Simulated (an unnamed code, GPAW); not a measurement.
**How BeH2S2 (model structure) absorbs and reflects light**

Aim: the dielectric function of BeH2S2 (model structure), and the optical constants that follow from it. The structure is a model built here, which may or may not match a known phase. It was built so: All Mg replaced by Be and O replaced by S in the C2/m structure of MgH2O2. The cell is first relaxed with the unnamed code.

Method: DFT, RPBE, plane-wave PAW (GPAW data sets), scalar-relativistic, RPA, optical limit, in GPAW 26.7.0.

### Step 1. Set-up

Symmetry: C2/m, No. 12, monoclinic system. The conventional cell has a = 5.936 Å, b = 3.427 Å, c = 5.203 Å, α = 90.00°, β = 90.00°, γ = 90.00°. S has 1 H at 1.04 Å and 3 Be at 2.28 Å nearest. Be has 6 S at 2.28 Å nearest. Nearest to H lie 1 S at 1.04 Å. All Mg replaced by Be and O replaced by S in the C2/m structure of MgH2O2. Farther neighbours and most contacts between anions are not listed.

### Step 2. Relaxation

The structure was built or cut out here, so it is relaxed before any spectrum is computed.

This step: DFT, RPBE, plane-wave PAW, default files, scalar-relativistic, relaxation (unnamed code).

The input, input.yaml:

```yaml
crystal:
  lattice:
    - [2.96794816, -1.71354567, 0.0]
    - [2.96794816, 1.71354567, 0.0]
    - [0.0, 0.0, 5.20269045]
  atoms:
    - { symbol: S, position: [0.6667, 0.6667, 0.2187] }
    - { symbol: S, position: [0.3333, 0.3333, 0.7813] }
    - { symbol: Be, position: [0.0, 0.0, 0.0] }
    - { symbol: H, position: [0.6384, 0.6384, 0.4161] }
    - { symbol: H, position: [0.3616, 0.3616, 0.5839] }
kpoints:
  mp_grid: { grid: [8, 8, 5] }
scf:
  occupations: { method: fermi_dirac, width: 0.05 }
hamiltonian:
  xc: rpbe
output:
  forces: true
  stress: true
relax:
  f_tol: 0.02
  max_steps: 50
  cell: {}
```

On the command line:

```bash
$ dft run input.yaml --threads 1 --pin off --max-ram 4096MiB --backend cpu --events-out ev --progress --plain --runs-dir out
```

Numbers of over 12 decimals in the logs are rounded to 6 here.

Output:

```text
Engine: dft, aarch64-unknown-linux-gnu
Pseudopotentials: kind: paw
Pseudopotential: S, paw, valence charge 6, recommended cutoff 420 eV (normal), S.paw
Pseudopotential: Be, paw, valence charge 2, recommended cutoff 420 eV (normal), Be.paw
Pseudopotential: H, paw, valence charge 1, recommended cutoff 420 eV (normal), H.paw
Functional definition: RPBE
  parameter kappa = 0.804
  parameter beta = 0.066725
  exchange = rpbe_x(kappa = kappa, mu = beta*pi^2/3)
  correlation = pbe_c(beta = beta)
Crystal: 5 atoms, lattice volume = 52.919 Å³
Basis set: ecut = 420 eV, 1037 PW (Γ), exchange–correlation on 48×48×72 points (8 copies of the dense FFT grid, shifted against one another)
Bands: 13, of which v1, the nominal top of the filled ones, is band 8 counted from 1 (7 counted from 0)
Symmetry: 4 space group operations
Space group: C2/m (ITA 12), of the structure as read, at distance tolerance 3.8e-5 Å
k-points: 93 of 320
Non-local potential: S, projectors of the file, l = 0: 2, l = 1: 2, l = 2: 2
Non-local potential: Be, projectors of the file, l = 0: 2, l = 1: 2, l = 2: 1
Non-local potential: H, projectors of the file, l = 0: 2, l = 1: 1
PAW form: soft (Blöchl's): semilocal exchange-correlation on the pseudo side does not see the compensation charge
PAW frozen core: S, regenerated for the run's functional, and the local potential with it (the file was generated under x = pbe(κ = 0.804, μ = 0.219515), c = pbe(β = 0.066725))
PAW frozen core: Be, regenerated for the run's functional, and the local potential with it (the file was generated under x = pbe(κ = 0.804, μ = 0.219515), c = pbe(β = 0.066725))
PAW one-centre angular grid: S, 110 points (default); XC on 64 Gauss nodes
PAW one-centre angular grid: Be, 110 points (default); XC on 64 Gauss nodes
PAW one-centre angular grid: H, 110 points (default); XC on 64 Gauss nodes
Initial density: superposition of atomic densities (neutral atoms: chi_scale 0, normalization atom), corrected by the library's trained network
Initial wavefunctions: pseudopotential atomic-orbital guess
Functional: x = rpbe, c = pbe(β = 0.066725)
SCF iter   1: F=—  HF=-1933.154607 eV  |F-HF|=—  |Δ(HF+E_count)|=         —  Δρ=5.70e-3  dr2=1.48e-2  ethr=1.77e-3  ⟨swp⟩=6.0  Hψ=8643  notcnv=0
preconditioner: auto → none  [insulator: Δε(μ)=3.378 eV  Ē_g=12.802 eV  σ=0.050 eV  W_gap=1.00  n_scr=8 (ndim 8)  ℏωp=20.4 eV  f_vac=0.000  D(μ)=0.00/eV (n_scr^D=0)  ε∞_Penn≈3.5]
SCF iter   2: F=—  HF=-1933.147655 eV  |F-HF|=—  |Δ(HF+E_count)|=   6.95e-3  Δρ=2.23e-3  dr2=3.94e-3  ethr=9.27e-5  ⟨swp⟩=2.6  Hψ=2710  notcnv=0  defer=92
SCF iter   3: F=—  HF=-1933.144468 eV  |F-HF|=—  |Δ(HF+E_count)|=   3.19e-3  Δρ=1.36e-3  dr2=7.28e-4  ethr=2.46e-5  ⟨swp⟩=2.1  Hψ=1615  notcnv=0  defer=92
SCF iter   4: F=—  HF=-1933.144650 eV  |F-HF|=—  |Δ(HF+E_count)|=   1.82e-4  Δρ=6.18e-4  dr2=1.47e-4  ethr=4.55e-6  ⟨swp⟩=2.7  Hψ=1712  notcnv=0  defer=92
SCF iter   5: F=—  HF=-1933.144853 eV  |F-HF|=—  |Δ(HF+E_count)|=   2.04e-4  Δρ=2.05e-4  dr2=2.28e-5  ethr=9.22e-7  ⟨swp⟩=2.9  Hψ=1969  notcnv=0  defer=92
SCF iter   6: F=—  HF=-1933.144958 eV  |F-HF|=—  |Δ(HF+E_count)|=   1.04e-4  Δρ=3.98e-5  dr2=7.92e-7  ethr=1.42e-7  ⟨swp⟩=2.8  Hψ=1929  notcnv=0  defer=92
SCF iter   7: F=-1933.144959 eV  HF=-1933.144959 eV  |F-HF|=1.22e-9  |Δ(HF+E_count)|=   9.12e-7  Δρ=3.61e-6  dr2=1.44e-8  ethr=6.25e-10  ⟨swp⟩=3.2  Hψ=4798  notcnv=0
SCF 1 converged in 7 iterations: F = -1933.144959 eV  dr2 = 1.44e-8
  greatest PAW one-centre occupation: 0.884 electrons in one spin orbital (limit 2), on the S atom at site 1 (counted from 0), in its partial waves of l = 0
relax step   1: F+E_penalty+E_count = -1933.14495885 eV  Δ(F+E_penalty+E_count) = +0.000e0 eV  max|allowed force component| = 1.813e1 eV/Å  Δτ_max = 0.0000 Å  P = +47.214 GPa  Ω = 52.919 Å³  (7 SCF iters, dr2 threshold 1.00e-7 eV, accepted)
Crystal: 5 atoms, lattice volume = 58.627 Å³
Basis set: ecut = 420 eV, 1117 PW (Γ), exchange–correlation on 48×48×72 points (8 copies of the dense FFT grid, shifted against one another)
Initial density: handed on by an earlier stage of this run
Initial wavefunctions: those handed on with the density
iter 1 solved again at ethr=2.84e-3 eV; its pass at ethr=3.10e-3 eV (dr2=4.54e-1 eV) is discarded
SCF iter   1: F=—  HF=-1937.057329 eV  |F-HF|=—  |Δ(HF+E_count)|=         —  Δρ=3.38e-2  dr2=4.57e-1  ethr=2.84e-3  ⟨swp⟩=1.0  Hψ=9849  notcnv=0
preconditioner: auto → none  [insulator: Δε(μ)=3.109 eV  Ē_g=12.048 eV  σ=0.050 eV  W_gap=1.00  n_scr=8 (ndim 8)  ℏωp=19.4 eV  f_vac=0.028  D(μ)=0.00/eV (n_scr^D=0)  ε∞_Penn≈3.6]
SCF iter   2: F=—  HF=-1936.950297 eV  |F-HF|=—  |Δ(HF+E_count)|=   1.07e-1  Δρ=1.21e-2  dr2=1.09e-1  ethr=2.84e-3  ⟨swp⟩=2.3  Hψ=2253  notcnv=0  defer=1
SCF iter   3: F=—  HF=-1936.932601 eV  |F-HF|=—  |Δ(HF+E_count)|=   1.77e-2  Δρ=7.16e-3  dr2=2.33e-2  ethr=6.78e-4  ⟨swp⟩=2.1  Hψ=2348  notcnv=0  defer=88
SCF iter   4: F=—  HF=-1936.928798 eV  |F-HF|=—  |Δ(HF+E_count)|=   3.80e-3  Δρ=9.99e-4  dr2=3.19e-4  ethr=1.46e-4  ⟨swp⟩=2.2  Hψ=2062  notcnv=0  defer=92
SCF iter   5: F=—  HF=-1936.928969 eV  |F-HF|=—  |Δ(HF+E_count)|=   1.71e-4  Δρ=2.49e-4  dr2=2.11e-5  ethr=1.99e-6  ⟨swp⟩=2.6  Hψ=1867  notcnv=0  defer=91
SCF iter   6: F=-1936.928984 eV  HF=-1936.928983 eV  |F-HF|=3.71e-7  |Δ(HF+E_count)|=   1.47e-5  Δρ=2.77e-5  dr2=4.22e-7  ethr=3.12e-9  ⟨swp⟩=3.9  Hψ=5300  notcnv=0
SCF 2 converged in 6 iterations: F = -1936.928984 eV  dr2 = 4.22e-7
  greatest PAW one-centre occupation: 0.871 electrons in one spin orbital (limit 2), on the S atom at site 1 (counted from 0), in its partial waves of l = 0
relax step   2: F+E_penalty+E_count = -1936.92898370 eV  Δ(F+E_penalty+E_count) = -3.784e0 eV  max|allowed force component| = 5.568e0 eV/Å  Δτ_max = 0.0959 Å  P = +17.685 GPa  Ω = 58.627 Å³  energy of the carried Pulay correction = -5.400e-3 eV  (6 SCF iters, dr2 threshold 5.00e-7 eV, accepted)
Crystal: 5 atoms, lattice volume = 62.132 Å³
Basis set: ecut = 420 eV, 1195 PW (Γ), exchange–correlation on 48×48×72 points (8 copies of the dense FFT grid, shifted against one another)
iter 1 solved again at ethr=8.17e-4 eV; its pass at ethr=3.10e-3 eV (dr2=1.31e-1 eV) is discarded
SCF iter   1: F=—  HF=-1937.757030 eV  |F-HF|=—  |Δ(HF+E_count)|=         —  Δρ=1.83e-2  dr2=1.26e-1  ethr=8.17e-4  ⟨swp⟩=1.0  Hψ=9101  notcnv=0
preconditioner: auto → none  [insulator: Δε(μ)=3.178 eV  Ē_g=11.593 eV  σ=0.050 eV  W_gap=1.00  n_scr=8 (ndim 8)  ℏωp=18.8 eV  f_vac=0.019  D(μ)=0.00/eV (n_scr^D=0)  ε∞_Penn≈3.6]
[...]
relax step  15: F+E_penalty+E_count = -1937.97281630 eV  Δ(F+E_penalty+E_count) = -3.270e-3 eV  max|allowed force component| = 8.858e-2 eV/Å  Δτ_max = 0.0765 Å  P = +0.250 GPa  Ω = 80.117 Å³  energy of the carried Pulay correction = -2.609e-3 eV  (6 SCF iters, dr2 threshold 1.24e-7 eV, accepted)
relax step  16: F+E_penalty+E_count = -1937.97335001 eV  Δ(F+E_penalty+E_count) = -5.337e-4 eV  max|allowed force component| = 3.348e-2 eV/Å  Δτ_max = 0.0289 Å  P = +0.040 GPa  Ω = 81.555 Å³  energy of the carried Pulay correction = -3.217e-3 eV  (6 SCF iters, dr2 threshold 5.00e-7 eV, accepted)
relax step  17: F+E_penalty+E_count = -1937.97306821 eV  Δ(F+E_penalty+E_count) = +2.818e-4 eV  max|allowed force component| = 6.052e-2 eV/Å  Δτ_max = 0.0135 Å  P = +0.032 GPa  Ω = 82.162 Å³  energy of the carried Pulay correction = -3.469e-3 eV  (6 SCF iters, dr2 threshold 7.01e-8 eV, rejected (line search))
relax step  18: F+E_penalty+E_count = -1937.97341851 eV  Δ(F+E_penalty+E_count) = -6.850e-5 eV  max|allowed force component| = 3.990e-3 eV/Å  Δτ_max = 0.0051 Å  P = +0.026 GPa  Ω = 81.780 Å³  energy of the carried Pulay correction = -3.311e-3 eV  (8 SCF iters, accepted)
relax step  19: F+E_penalty+E_count = -1937.97326440 eV  Δ(F+E_penalty+E_count) = +1.541e-4 eV  max|allowed force component| = 1.408e-2 eV/Å  Δτ_max = 0.0092 Å  P = -0.011 GPa  Ω = 82.248 Å³  energy of the carried Pulay correction = -3.519e-3 eV  (6 SCF iters, dr2 threshold 1.13e-8 eV, accepted)
relax step  20: F+E_penalty+E_count = -1937.97884386 eV  Δ(F+E_penalty+E_count) = -5.579e-3 eV  max|allowed force component| = 1.024e-2 eV/Å  Δτ_max = 0.0000 Å  P = +0.017 GPa  Ω = 82.248 Å³  stress off target by 8.42e-2 GPa  SCF on the basis re-selected at this cell (its energy is not comparable with the rows above)  (8 SCF iters)
relax step  21: F+E_penalty+E_count = -1937.97880877 eV  Δ(F+E_penalty+E_count) = +3.509e-5 eV  max|allowed force component| = 4.284e-2 eV/Å  Δτ_max = 0.0397 Å  P = +0.199 GPa  Ω = 83.835 Å³  energy of the carried Pulay correction = -5.337e-4 eV  (7 SCF iters, dr2 threshold 1.77e-8 eV, accepted)
relax step  22: F+E_penalty+E_count = -1937.97882400 eV  Δ(F+E_penalty+E_count) = -1.522e-5 eV  max|allowed force component| = 1.092e-2 eV/Å  Δτ_max = 0.0093 Å  P = +0.017 GPa  Ω = 84.513 Å³  energy of the carried Pulay correction = -7.890e-4 eV  (5 SCF iters, dr2 threshold 3.72e-7 eV, accepted)
relax step  23: F+E_penalty+E_count = -1937.97881714 eV  Δ(F+E_penalty+E_count) = +6.852e-6 eV  max|allowed force component| = 3.996e-4 eV/Å  Δτ_max = 0.0049 Å  P = +0.002 GPa  Ω = 84.610 Å³  energy of the carried Pulay correction = -8.237e-4 eV  (5 SCF iters, dr2 threshold 1.49e-8 eV, accepted)
relax step  24: F+E_penalty+E_count = -1937.97868952 eV  Δ(F+E_penalty+E_count) = +1.276e-4 eV  max|allowed force component| = 8.425e-4 eV/Å  Δτ_max = 0.0081 Å  P = +0.003 GPa  Ω = 84.995 Å³  energy of the carried Pulay correction = -9.678e-4 eV  (8 SCF iters, accepted)
Basis set: ecut = 420 eV, 1639 PW (Γ), exchange–correlation on 48×48×108 points (8 copies of the dense FFT grid, shifted against one another)
iter 1 solved again at ethr=9.44e-6 eV; its pass at ethr=3.10e-3 eV (dr2=1.51e-3 eV) is discarded
SCF iter   1: F=—  HF=-1937.978960 eV  |F-HF|=—  |Δ(HF+E_count)|=         —  Δρ=1.34e-4  dr2=1.90e-6  ethr=9.44e-6  ⟨swp⟩=2.1  Hψ=10946  notcnv=0
eigensolver tolerance schedule: the retry pair's looser diagonalisation over-reported the residual by 793.23 of it (diagonalisation noise at an unbounded share of the residual, at the tolerance the schedule requests for it); recorded, not acted on — ethr = c·dr2/N_el stays at c = 1.0e-1
preconditioner: auto → none  [insulator: Δε(μ)=2.465 eV  Ē_g=11.065 eV  σ=0.050 eV  W_gap=1.00  n_scr=10 (ndim 8)  ℏωp=16.1 eV  f_vac=0.199  D(μ)=0.00/eV (n_scr^D=0)  ε∞_Penn≈3.1]
SCF iter   2: F=—  HF=-1937.979424 eV  |F-HF|=—  |Δ(HF+E_count)|=   4.64e-4  Δρ=6.92e-5  dr2=1.58e-6  ethr=1.19e-8  ⟨swp⟩=3.1  Hψ=2666  notcnv=0
SCF iter   3: F=—  HF=-1937.979508 eV  |F-HF|=—  |Δ(HF+E_count)|=   8.34e-5  Δρ=5.46e-5  dr2=1.96e-7  ethr=9.87e-9  ⟨swp⟩=2.1  Hψ=1812  notcnv=0
SCF iter   4: F=—  HF=-1937.979641 eV  |F-HF|=—  |Δ(HF+E_count)|=   1.33e-4  Δρ=2.22e-5  dr2=6.56e-8  ethr=1.23e-9  ⟨swp⟩=2.8  Hψ=2221  notcnv=0
SCF iter   5: F=—  HF=-1937.979666 eV  |F-HF|=—  |Δ(HF+E_count)|=   2.49e-5  Δρ=2.06e-6  dr2=9.78e-9  ethr=4.10e-10  ⟨swp⟩=2.1  Hψ=1958  notcnv=0
SCF iter   6: F=—  HF=-1937.979666 eV  |F-HF|=—  |Δ(HF+E_count)|=   2.92e-8  Δρ=4.70e-7  dr2=5.49e-10  ethr=6.11e-11  ⟨swp⟩=2.3  Hψ=1731  notcnv=0
SCF iter   7: F=-1937.979666 eV  HF=-1937.979666 eV  |F-HF|=6.73e-11  |Δ(HF+E_count)|=  9.75e-10  Δρ=1.02e-7  dr2=1.78e-11  ethr=1.00e-12  ⟨swp⟩=3.7  Hψ=5019  notcnv=0
SCF 25 converged in 7 iterations: F = -1937.979666 eV  dr2 = 1.78e-11
relax step  25: F+E_penalty+E_count = -1937.97966582 eV  Δ(F+E_penalty+E_count) = -9.763e-4 eV  max|allowed force component| = 9.292e-4 eV/Å  Δτ_max = 0.0000 Å  P = -0.001 GPa  Ω = 84.995 Å³  stress off target by 1.26e-2 GPa  SCF on the basis re-selected at this cell (its energy is not comparable with the rows above)  (7 SCF iters)
basis re-selected at this cell: Δ(F+E_penalty+E_count) = -9.763e-4 eV, ΔP = -0.003 GPa vs the last step (what re-selecting the basis moved, of the pressure what is left beyond the Pulay correction that the steps carried, after the strain that the cell walked since its last selection, with what the two solves' SCF thresholds leave and, on support functions, any second-order correction that the steps lacked; it is no measure of the basis error at this ecutwfc). The dense FFT grid was sized anew with the basis: this SCF ran on 24×24×54 points, the steps before it on 24×24×50, so part of this shift can come from that change (see relax.cell in the input reference). [rest of the remark cut]
SCF converged after 7 iterations
Free energy (F): -1937.979666 eV
Harris-Foulkes:  -1937.979666 eV  (|F-HF|=6.73e-11)
Internal energy: -1937.979666 eV  (E = F + TS)
E sigma→0 (E₀):  -1937.979666 eV
Fermi energy:    3.146467 eV
--- Per-component energies (eV) ---
  E_band       = -60.999301
  E_kinetic    = 258.751518
  E_local      = -643.595302  (includes V_loc(G=0)·N_el)
  E_nonlocal   = 62.901191
  E_hartree    = 244.910307
  E_xc         = -231.407053
  E_vxc        = -217.161850  (∫ρ·V_xc dr)
  E_paw        = -1268.359672  (= ΣΔE_a)
  E_vpaw       = -11.713114  (= ΣTr[D̂ρ^β])
  E_aug_tail   = -0.002467  (compensation charges beyond the density's cutoff)
  E_ewald      = -361.098586
  E_core_change = -0.079602  (= ΣΔE_core)
  E_smearing   = -0.000000  (= −TS)
  E_closure    = -0.000000  (closes the sum)
  Σ components = -1937.979666   (vs F -1937.979666, Δ=0.00e0)
--- Forces (eV/Å), atoms counted from 1 ---
  atom   1  S     -0.00045966    -0.00000000     0.00001530
  atom   2  S      0.00045966     0.00000000    -0.00001530
  atom   3  Be     0.00000000     0.00000000     0.00000000
  atom   4  H      0.00002683     0.00000000     0.00092922
  atom   5  H     -0.00002683    -0.00000000    -0.00092922
  max |Σ_I F_I| component: 0.00e0 eV/Å
--- Stress (GPa, compression-positive) ---
       -0.007612       0.000000      -0.005981
        0.000000      -0.004969       0.000000
       -0.005981       0.000000       0.010814
  P = ⅓ Tr σ = -0.0006 GPa (-0.006 kbar)
--- Relaxed structure (22 steps of the walk, 21 accepted, 3 SCFs on fresh bases) ---
  F+E_penalty+E_count = -1937.97966582 eV   max|allowed force component| = 9.292e-4 eV/Å   (the final SCF, on the basis selected at the relaxed cell)
  cell:  # Å, volume = 84.9946 Å³
    - [3.107214, -1.794330, 0.020815]
    - [3.107214, 1.794330, 0.020815]
    - [0.036488, 0, 7.622579]
  atoms:
    - { symbol: S, position: [0.664667, 0.664667, 0.147616] }
    - { symbol: S, position: [0.335333, 0.335333, 0.852384] }
    - { symbol: Be, position: [2.337943093961202e-19, 2.337943093961339e-19, -9.66941648495105e-19] }
    - { symbol: H, position: [0.662285, 0.662285, 0.325521] }
    - { symbol: H, position: [0.337715, 0.337715, 0.674479] }
```

Elapsed: 1.7 min, on 1 thread of Arm Neoverse V2, shared host; peak memory 0.39 GiB.

Relaxation path (22 of 25):

```csv
step,energy less that of the first step (eV),largest force component (eV/Å),pressure (GPa),volume (Å³)
1,0.0000,18.1283,47.21,52.92
2,-3.7840,5.5680,17.69,58.63
3,-4.5822,1.5246,5.72,62.13
4,-4.6658,0.6056,0.28,66.50
6,-4.7673,0.1660,0.53,71.84
7,-4.7693,0.1277,0.29,72.71
8,-4.7708,0.0207,0.00,73.15
9,-4.7709,0.0160,-0.02,73.27
10,-4.7709,0.0044,0.01,73.24
11*,-4.8105,0.0572,0.33,73.24
12,-4.8194,0.0372,0.20,75.24
14,-4.8246,0.0446,-0.01,77.28
15,-4.8279,0.0886,0.25,80.12
16,-4.8284,0.0335,0.04,81.56
17,-4.8281,0.0605,0.03,82.16
18,-4.8285,0.0040,0.03,81.78
19,-4.8283,0.0141,-0.01,82.25
20*,-4.8339,0.0102,0.02,82.25
22,-4.8339,0.0109,0.02,84.51
23,-4.8339,0.0004,0.00,84.61
24,-4.8337,0.0008,0.00,84.99
25*,-4.8347,0.0009,0.00,84.99
```

Relaxation steps marked * repeat the geometry before them on a plane-wave basis chosen anew for their cell, so energy and pressure can jump there. Other such steps can lie between the rows shown. Relaxation step 17 was tried and not accepted.

The run keeps the 4 symmetry operations that it works with, so distortions that break them were not tested.

```csv
cell as run,before,after,change
a (Å),3.427,3.588,+4.7 %
b (Å),3.427,3.588,+4.7 %
c (Å),5.203,7.623,+46.5 %
α (°),90.00,89.43,-0.6 %
β (°),90.00,89.43,-0.6 %
volume (Å³/atom),10.58,17.00,+60.6 %
```

The atoms that moved most (Å, as changes of fractional coordinates times the final cell):

```csv
atom,dx,dy,dz,length
H5,-0.145,0.000,0.689,0.705
H4,0.145,0.000,-0.689,0.705
S2,0.015,0.000,0.542,0.542
S1,-0.015,0.000,-0.542,0.542
```

Final coordinates:

```xyz
5
Lattice="3.1072 -1.7943 0.0208 3.1072 1.7943 0.0208 0.0365 0.0000 7.6226" Properties=species:S:1:pos:R:3 pbc="T T T"
S     4.1359    0.0000    1.1529
S     2.1150    0.0000    6.5113
Be    0.0000    0.0000    0.0000
H     4.1276    0.0000    2.5089
H     2.1233    0.0000    5.1553
```

The relaxation ends with a largest force component of 9.3e-4 eV/Å and a pressure of 0.00 GPa.

(Continued in part 2 of 2.)

[Machine, clock and banner lines and Python warnings are left out of the logs.]

[Logs are printed without paths, hosts, clocks, repeated set-up lines and the standing remarks that a program may print on its own settings, such as how far it seeks lower states.]

[Hosts, paths, dates, database ids (printed as entryN), source tags and the programs' standing remarks are cut or masked in the printed files.]
